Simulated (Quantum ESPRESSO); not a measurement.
## Al2O3: band edges, effective masses and transport

How do electrons and holes move in Al2O3? Find the band edges, their curvature and the transport coefficients against doping.

Method: DFT PBEsol, scalar-relativistic, plane waves, GBRV ultrasoft pseudopotentials, in Quantum ESPRESSO 7.5.

### Step 1. The starting structure

It takes space group Cmc2_1 (No. 36, orthorhombic). Conventional cell: a = 9.671 Å, b = 5.504 Å, c = 4.925 Å, α = 90.00°, β = 90.00°, γ = 90.00°. Al has 4 O at 1.68 to 1.80 Å nearest. O has 2 Al at 1.68 Å nearest. Nearest to O lie 3 Al at 1.78 to 1.80 Å. Farther neighbours and most contacts between anions are not listed.

### Step 2. A first look on a coarse mesh

A coarse mesh with broad smearing shows cheaply whether there is a gap and how far the cell is from rest. The later settings follow from it.

probe.in

```
&control
   calculation = 'scf'
   prefix = 'x'
   outdir = './tmp'
   pseudo_dir = './pseudo'
   tprnfor = .true.
   tstress = .true.
   verbosity = 'high'
/
&system
   ibrav = 0
   nat = 10
   ntyp = 2
   ecutwfc = 45.0
   ecutrho = 270.0
   occupations = 'smearing'
   smearing = 'gaussian'
   degauss = 0.01
/
&electrons
   conv_thr = 1.0d-07
   mixing_beta = 0.7
   electron_maxstep = 100
/
ATOMIC_SPECIES
 Al     26.9815  Al.upf
 O      15.9990  O.upf
CELL_PARAMETERS angstrom
     4.835558430   -2.752168530    0.000000000
     4.835558430    2.752168530    0.000000000
     0.000000000    0.000000000    4.924532930
ATOMIC_POSITIONS crystal
 Al     0.992328980   0.671363220   0.931772230
 Al     0.328636780   0.007671020   0.931772230
 Al     0.671363220   0.992328980   0.431772230
 Al     0.007671020   0.328636780   0.431772230
 O      0.780898210   0.219101790   0.489151200
 O      0.898937130   0.658836010   0.587522170
 O      0.341163990   0.101062870   0.587522170
 O      0.658836010   0.898937130   0.087522170
 O      0.101062870   0.341163990   0.087522170
 O      0.219101790   0.780898210   0.989151200
K_POINTS automatic
 4 4 4 0 0 0
```

The run is started by

```console
> OMP_NUM_THREADS=1 mpirun -n 8 pw.x -nk 8 -in probe.in > probe.out
```

The log of the run:

```text
Program PWSCF v.7.5

     This program is part of the open-source Quantum ESPRESSO suite
     for quantum simulation of materials; please cite
         "P. Giannozzi et al., J. Phys.:Condens. Matter 21 395502 (2009);
         "P. Giannozzi et al., J. Phys.:Condens. Matter 29 465901 (2017);
         "P. Giannozzi et al., J. Chem. Phys. 152 154105 (2020);
     in publications or presentations arising from this work. More details at

     Message from routine setup:
     using ibrav=0 with symmetry is DISCOURAGED, use correct ibrav instead

     G-vector sticks info
     --------------------
     sticks:   dense  smooth     PW     G-vecs:    dense   smooth      PW
     Sum        2049    1365    397                66237    36063    5761

     Using Slab Decomposition

     bravais-lattice index     =            0
     lattice parameter (alat)  =      10.5143  a.u.
     unit-cell volume          =     884.5315 (a.u.)^3
     number of atoms/cell      =           10
     number of atomic types    =            2
     number of electrons       =        48.00
     number of Kohn-Sham states=           29
     kinetic-energy cutoff     =      45.0000  Ry
     charge density cutoff     =     270.0000  Ry
     scf convergence threshold =      1.0E-07
     mixing beta               =       0.7000
     number of iterations used =            8  plain     mixing
     Exchange-correlation= SLA  PW   PSX  PSC
                           (   1   4  10   8   0   0   0)

     celldm(1)=  10.514260  celldm(2)=   0.000000  celldm(3)=   0.000000
     celldm(4)=   0.000000  celldm(5)=   0.000000  celldm(6)=   0.000000

     crystal axes: (cart. coord. in units of alat)
               a(1) = (   0.869094  -0.494647   0.000000 )
               a(2) = (   0.869094   0.494647   0.000000 )
               a(3) = (   0.000000   0.000000   0.885085 )

     reciprocal axes: (cart. coord. in units 2 pi/alat)
               b(1) = (  0.575312 -1.010822  0.000000 )
               b(2) = (  0.575312  1.010822 -0.000000 )
               b(3) = ( -0.000000  0.000000  1.129834 )

     PseudoPot. # 1 for Al read from file:
     ./pseudo/Al.upf
     Pseudo is Ultrasoft + core correction, Zval =  3.0
     Using radial grid of  893 points,  3 beta functions with:
                l(1) =   0
                l(2) =   1
                l(3) =   2
     Q(r) pseudized with  8 coefficients,  rinner =    0.900   0.900   0.900
                                                       0.900   0.900

     PseudoPot. # 2 for O  read from file:
     ./pseudo/O.upf
     Pseudo is Ultrasoft + core correction, Zval =  6.0
     Using radial grid of  737 points,  5 beta functions with:
                l(1) =   0
                l(2) =   0
                l(3) =   1
                l(4) =   1
                l(5) =   2
     Q(r) pseudized with  8 coefficients,  rinner =    0.900   0.900   0.900
                                                       0.900   0.900

     atomic species   valence    mass     pseudopotential
     Al                3.00    26.98150     Al( 1.00)
     O                 6.00    15.99900     O ( 1.00)

      4 Sym. Ops. (no inversion) found ( 2 have fractional translation)

                                    s                        frac. trans.

      isym =  1     identity

 cryst.   s( 1) = (     1          0          0      )
                  (     0          1          0      )
                  (     0          0          1      )

 cart.    s( 1) = (  1.0000000 -0.0000000  0.0000000 )
                  ( -0.0000000  1.0000000  0.0000000 )
                  (  0.0000000  0.0000000  1.0000000 )

      isym =  2     180 deg rotation - cart. axis [0,0,1]

 cryst.   s( 2) = (    -1          0          0      )    f =(  0.0000000 )
                  (     0         -1          0      )       (  0.0000000 )
                  (     0          0          1      )       (  0.5000000 )

 cart.    s( 2) = ( -1.0000000  0.0000000  0.0000000 )    f =(  0.0000000 )
                  (  0.0000000 -1.0000000  0.0000000 )       (  0.0000000 )
                  (  0.0000000  0.0000000  1.0000000 )       (  0.4425427 )

      isym =  3     inv. 180 deg rotation - cart. axis [0,1,0]

 cryst.   s( 3) = (     0          1          0      )    f =(  0.0000000 )
                  (     1          0          0      )       (  0.0000000 )
                  (     0          0          1      )       (  0.5000000 )

 cart.    s( 3) = (  1.0000000  0.0000000  0.0000000 )    f =(  0.0000000 )
                  ( -0.0000000 -1.0000000  0.0000000 )       (  0.0000000 )
                  (  0.0000000  0.0000000  1.0000000 )       (  0.4425427 )

      isym =  4     inv. 180 deg rotation - cart. axis [1,0,0]

 cryst.   s( 4) = (     0         -1          0      )
                  (    -1          0          0      )
                  (     0          0          1      )

 cart.    s( 4) = ( -1.0000000 -0.0000000  0.0000000 )
                  (  0.0000000  1.0000000  0.0000000 )
                  (  0.0000000  0.0000000  1.0000000 )

   Cartesian axes

     site n.     atom                  positions (alat units)
         1        Al     tau(   1) = (   1.4459051  -0.1587647   0.8246981  )
         2        Al     tau(   2) = (   0.2922831  -0.1587647   0.8246981  )
         3        Al     tau(   3) = (   1.4459051   0.1587647   0.3821553  )
         4        Al     tau(   4) = (   0.2922831   0.1587647   0.3821553  )
         5        O      tau(   5) = (   0.8690941  -0.2778908   0.4329406  )
         6        O      tau(   6) = (   1.3538514  -0.1187652   0.5200073  )
         7        O      tau(   7) = (   0.3843368  -0.1187652   0.5200073  )
         8        O      tau(   8) = (   1.3538514   0.1187652   0.0774646  )
         9        O      tau(   9) = (   0.3843368   0.1187652   0.0774646  )
        10        O      tau(  10) = (   0.8690941   0.2778908   0.8754834  )

   Crystallographic axes

     site n.     atom                  positions (cryst. coord.)
         1        Al     tau(   1) = (  0.9923290  0.6713632  0.9317722  )
         2        Al     tau(   2) = (  0.3286368  0.0076710  0.9317722  )
         3        Al     tau(   3) = (  0.6713632  0.9923290  0.4317722  )
         4        Al     tau(   4) = (  0.0076710  0.3286368  0.4317722  )
         5        O      tau(   5) = (  0.7808982  0.2191018  0.4891512  )
         6        O      tau(   6) = (  0.8989371  0.6588360  0.5875222  )
         7        O      tau(   7) = (  0.3411640  0.1010629  0.5875222  )
         8        O      tau(   8) = (  0.6588360  0.8989371  0.0875222  )
[...]
k = 0.2877 0.0000-0.5649 (  4500 PWs)   bands (ev):

[...]
occupation numbers
[...]
k =-0.1438-0.7581 0.0000 (  4510 PWs)   bands (ev):

[...]
occupation numbers
[...]
k =-0.1438-0.7581 0.2825 (  4505 PWs)   bands (ev):

[...]
occupation numbers
[...]
k =-0.1438-0.7581-0.5649 (  4508 PWs)   bands (ev):

[...]
occupation numbers
[...]
k = 0.0000-0.5054 0.0000 (  4513 PWs)   bands (ev):

[...]
occupation numbers
[...]
k = 0.0000-0.5054 0.2825 (  4499 PWs)   bands (ev):

[...]
occupation numbers
[...]
k = 0.0000-0.5054-0.5649 (  4536 PWs)   bands (ev):

[...]
10.2568  10.2568  10.5424  10.5424  11.0222

     occupation numbers
[...]
0.0000   0.0000   0.0000   0.0000   0.0000

          k =-0.5753 0.0000 0.0000 (  4516 PWs)   bands (ev):

[...]
8.6663   9.7144  11.1216  11.2789  11.5502

     occupation numbers
[...]
0.0000   0.0000   0.0000   0.0000   0.0000

          k =-0.5753 0.0000 0.2825 (  4524 PWs)   bands (ev):

[...]
9.1750  10.0066  10.9591  10.9953  11.4205

     occupation numbers
[...]
1.0000   1.0000   1.0000   1.0000   1.0000   1.0000   1.0000   1.0000
     1.0000   1.0000   1.0000   1.0000   1.0000   1.0000   1.0000   1.0000
     0.0000   0.0000   0.0000   0.0000   0.0000

          k =-0.5753 0.0000-0.5649 (  4496 PWs)   bands (ev):

   -15.3746 -15.3746 -14.7324 -14.7324 -13.1661 -13.1661  -3.5243  -3.5243
    -2.1966  -2.1966  -1.0342  -1.0342  -0.6989  -0.6989  -0.4380  -0.4380
     0.2174   0.2174   1.2246   1.2246   1.8389   1.8389   2.3471   2.3471
    10.1867  10.1867  10.5978  10.5978  11.0323

     occupation numbers
     1.0000   1.0000   1.0000   1.0000   1.0000   1.0000   1.0000   1.0000
     1.0000   1.0000   1.0000   1.0000   1.0000   1.0000   1.0000   1.0000
     1.0000   1.0000   1.0000   1.0000   1.0000   1.0000   1.0000   1.0000
     0.0000   0.0000   0.0000   0.0000   0.0000

     the Fermi energy is     5.5822 ev

!    total energy              =    -221.31135067 Ry
     estimated scf accuracy    <       0.00000004 Ry
     smearing contrib. (-TS)   =      -0.00000000 Ry
     internal energy E=F+TS    =    -221.31135067 Ry

     The total energy is F=E-TS. E is the sum of the following terms:
     one-electron contribution =    -109.68033320 Ry
     hartree contribution      =      80.76153883 Ry
     xc contribution           =     -61.32169051 Ry
     ewald contribution        =    -131.07086578 Ry

     convergence has been achieved in   9 iterations

     Forces acting on atoms (cartesian axes, Ry/au):

     atom    1 type  1   force =     0.00142998   -0.00001243   -0.00103047
     atom    2 type  1   force =    -0.00142998   -0.00001243   -0.00103047
     atom    3 type  1   force =     0.00142998    0.00001243   -0.00103047
     atom    4 type  1   force =    -0.00142998    0.00001243   -0.00103047
     atom    5 type  2   force =    -0.00000000    0.00384426    0.00388726
     atom    6 type  2   force =    -0.00052194    0.00018044   -0.00091316
     atom    7 type  2   force =     0.00052194    0.00018044   -0.00091316
     atom    8 type  2   force =    -0.00052194   -0.00018044   -0.00091316
     atom    9 type  2   force =     0.00052194   -0.00018044   -0.00091316
     atom   10 type  2   force =     0.00000000   -0.00384426    0.00388726
     The non-local contrib.  to forces
     atom    1 type  1   force =    -0.11703738    0.00548951   -0.02984345
     atom    2 type  1   force =     0.11703738    0.00548951   -0.02984345
     atom    3 type  1   force =    -0.11703738   -0.00548951   -0.02984345
     atom    4 type  1   force =     0.11703738   -0.00548951   -0.02984345
     atom    5 type  2   force =    -0.00000000   -0.40552169   -0.33039306
     atom    6 type  2   force =    -0.04682334    0.02982894    0.08149115
[...]
The ionic contribution  to forces
[...]
The local contribution  to forces
[...]
The core correction contribution to forces
[...]
The Hubbard contrib.    to forces
[...]
The SCF correction term to forces
[...]
atom    3 type  1   force =     0.00003302    0.00000600    0.00000455
     atom    4 type  1   force =    -0.00003302    0.00000600    0.00000455
     atom    5 type  2   force =    -0.00000000    0.00003409    0.00002921
     atom    6 type  2   force =     0.00000532    0.00000329   -0.00000053
     atom    7 type  2   force =    -0.00000532    0.00000329   -0.00000053
     atom    8 type  2   force =     0.00000532   -0.00000329   -0.00000053
     atom    9 type  2   force =    -0.00000532   -0.00000329   -0.00000053
     atom   10 type  2   force =     0.00000000   -0.00003409    0.00002921

     Total force =     0.008761     Total SCF correction =     0.000094

     Computing stress (Cartesian axis) and pressure

          total   stress  (Ry/bohr**3)                   (kbar)     P=       24.56
   0.00018766  -0.00000000   0.00000000           27.61       -0.00        0.00
  -0.00000000   0.00015487   0.00000000           -0.00       22.78        0.00
   0.00000000   0.00000000   0.00015840            0.00        0.00       23.30

     kinetic stress (kbar)  10814.60      0.00      0.00
                                0.00  10887.08      0.00
                                0.00      0.00  10800.03

     local   stress (kbar)  -4606.67      0.00      0.00
                                0.00  -7177.80      0.00
                                0.00      0.00  -9436.19

     nonloc. stress (kbar)   1846.95     -0.00      0.00
                                0.00   1748.15      0.00
                                0.00      0.00   1758.11

     hartree stress (kbar)   3224.25      0.00     -0.00
                                0.00   4703.10      0.00
                               -0.00      0.00   5503.98

     exc-cor stress (kbar)   -706.05      0.00      0.00
                                0.00   -710.96     -0.00
                                0.00     -0.00   -709.20

     corecor stress (kbar)  -2036.83     -0.00     -0.00
                               -0.00  -2013.92      0.00
                               -0.00      0.00  -2016.75

     ewald   stress (kbar)  -8508.65     -0.00      0.00
                               -0.00  -7412.86     -0.00
                                0.00     -0.00  -5876.69

     hubbard stress (kbar)      0.00      0.00      0.00
                                0.00      0.00      0.00
                                0.00      0.00      0.00

     DFT-D   stress (kbar)      0.00      0.00      0.00
[...]
XDM     stress (kbar)      0.00      0.00      0.00
[...]
dft-nl  stress (kbar)      0.00      0.00      0.00
                                0.00      0.00      0.00
                                0.00      0.00      0.00

     TS-vdW  stress (kbar)      0.00      0.00      0.00
                                0.00      0.00      0.00
                                0.00      0.00      0.00

     MDB     stress (kbar)      0.00      0.00      0.00
                                0.00      0.00      0.00
                                0.00      0.00      0.00

     3D-RISM stress (kbar)      0.00      0.00      0.00
                                0.00      0.00      0.00
                                0.00      0.00      0.00

     Writing all to output data dir ./tmp/x.save/ :
     XML data file, charge density, pseudopotentials, collected wavefunctions

   JOB DONE.
```

It took 10 s on 8 MPI ranks of Arm Neoverse V1, shared host; peak memory 0.11 GiB.

A gap read on the k-mesh alone can miss the band edges.

Numbers from this step:

| Quantity | Value |
| --- | --- |
| free energy | -3011.0943 eV |
| energy per atom | -301.1094 eV |
| volume per atom | 13.11 Å³ |
| pressure | 2.456 GPa |
| gap on the ground-state mesh | 4.256 eV |

Force by atom:

```csv
atom,x (eV/Å),y (eV/Å),z (eV/Å),size
Al1,0.037,0.000,-0.026,0.045
Al2,-0.037,0.000,-0.026,0.045
Al3,0.037,0.000,-0.026,0.045
Al4,-0.037,0.000,-0.026,0.045
O5,0.000,0.099,0.100,0.141
O6,-0.013,0.005,-0.023,0.027
O7,0.013,0.005,-0.023,0.027
O8,-0.013,-0.005,-0.023,0.027
O9,0.013,-0.005,-0.023,0.027
O10,0.000,-0.099,0.100,0.141
```

The cell starts compressed (2.5 GPa), and the mesh shows a gap of 4.26 eV.

(Part 1 of 8 ends here.)

[Launcher and loader lines and one remark on files are left out of these logs.]

[Logs are printed without paths, hosts, clocks, repeated set-up lines and the standing remarks that a program may print on its own settings, such as how far it seeks lower states.]

[Hosts, paths, dates, database ids (printed as entryN), source tags and the programs' standing remarks are cut or masked in the printed files.]
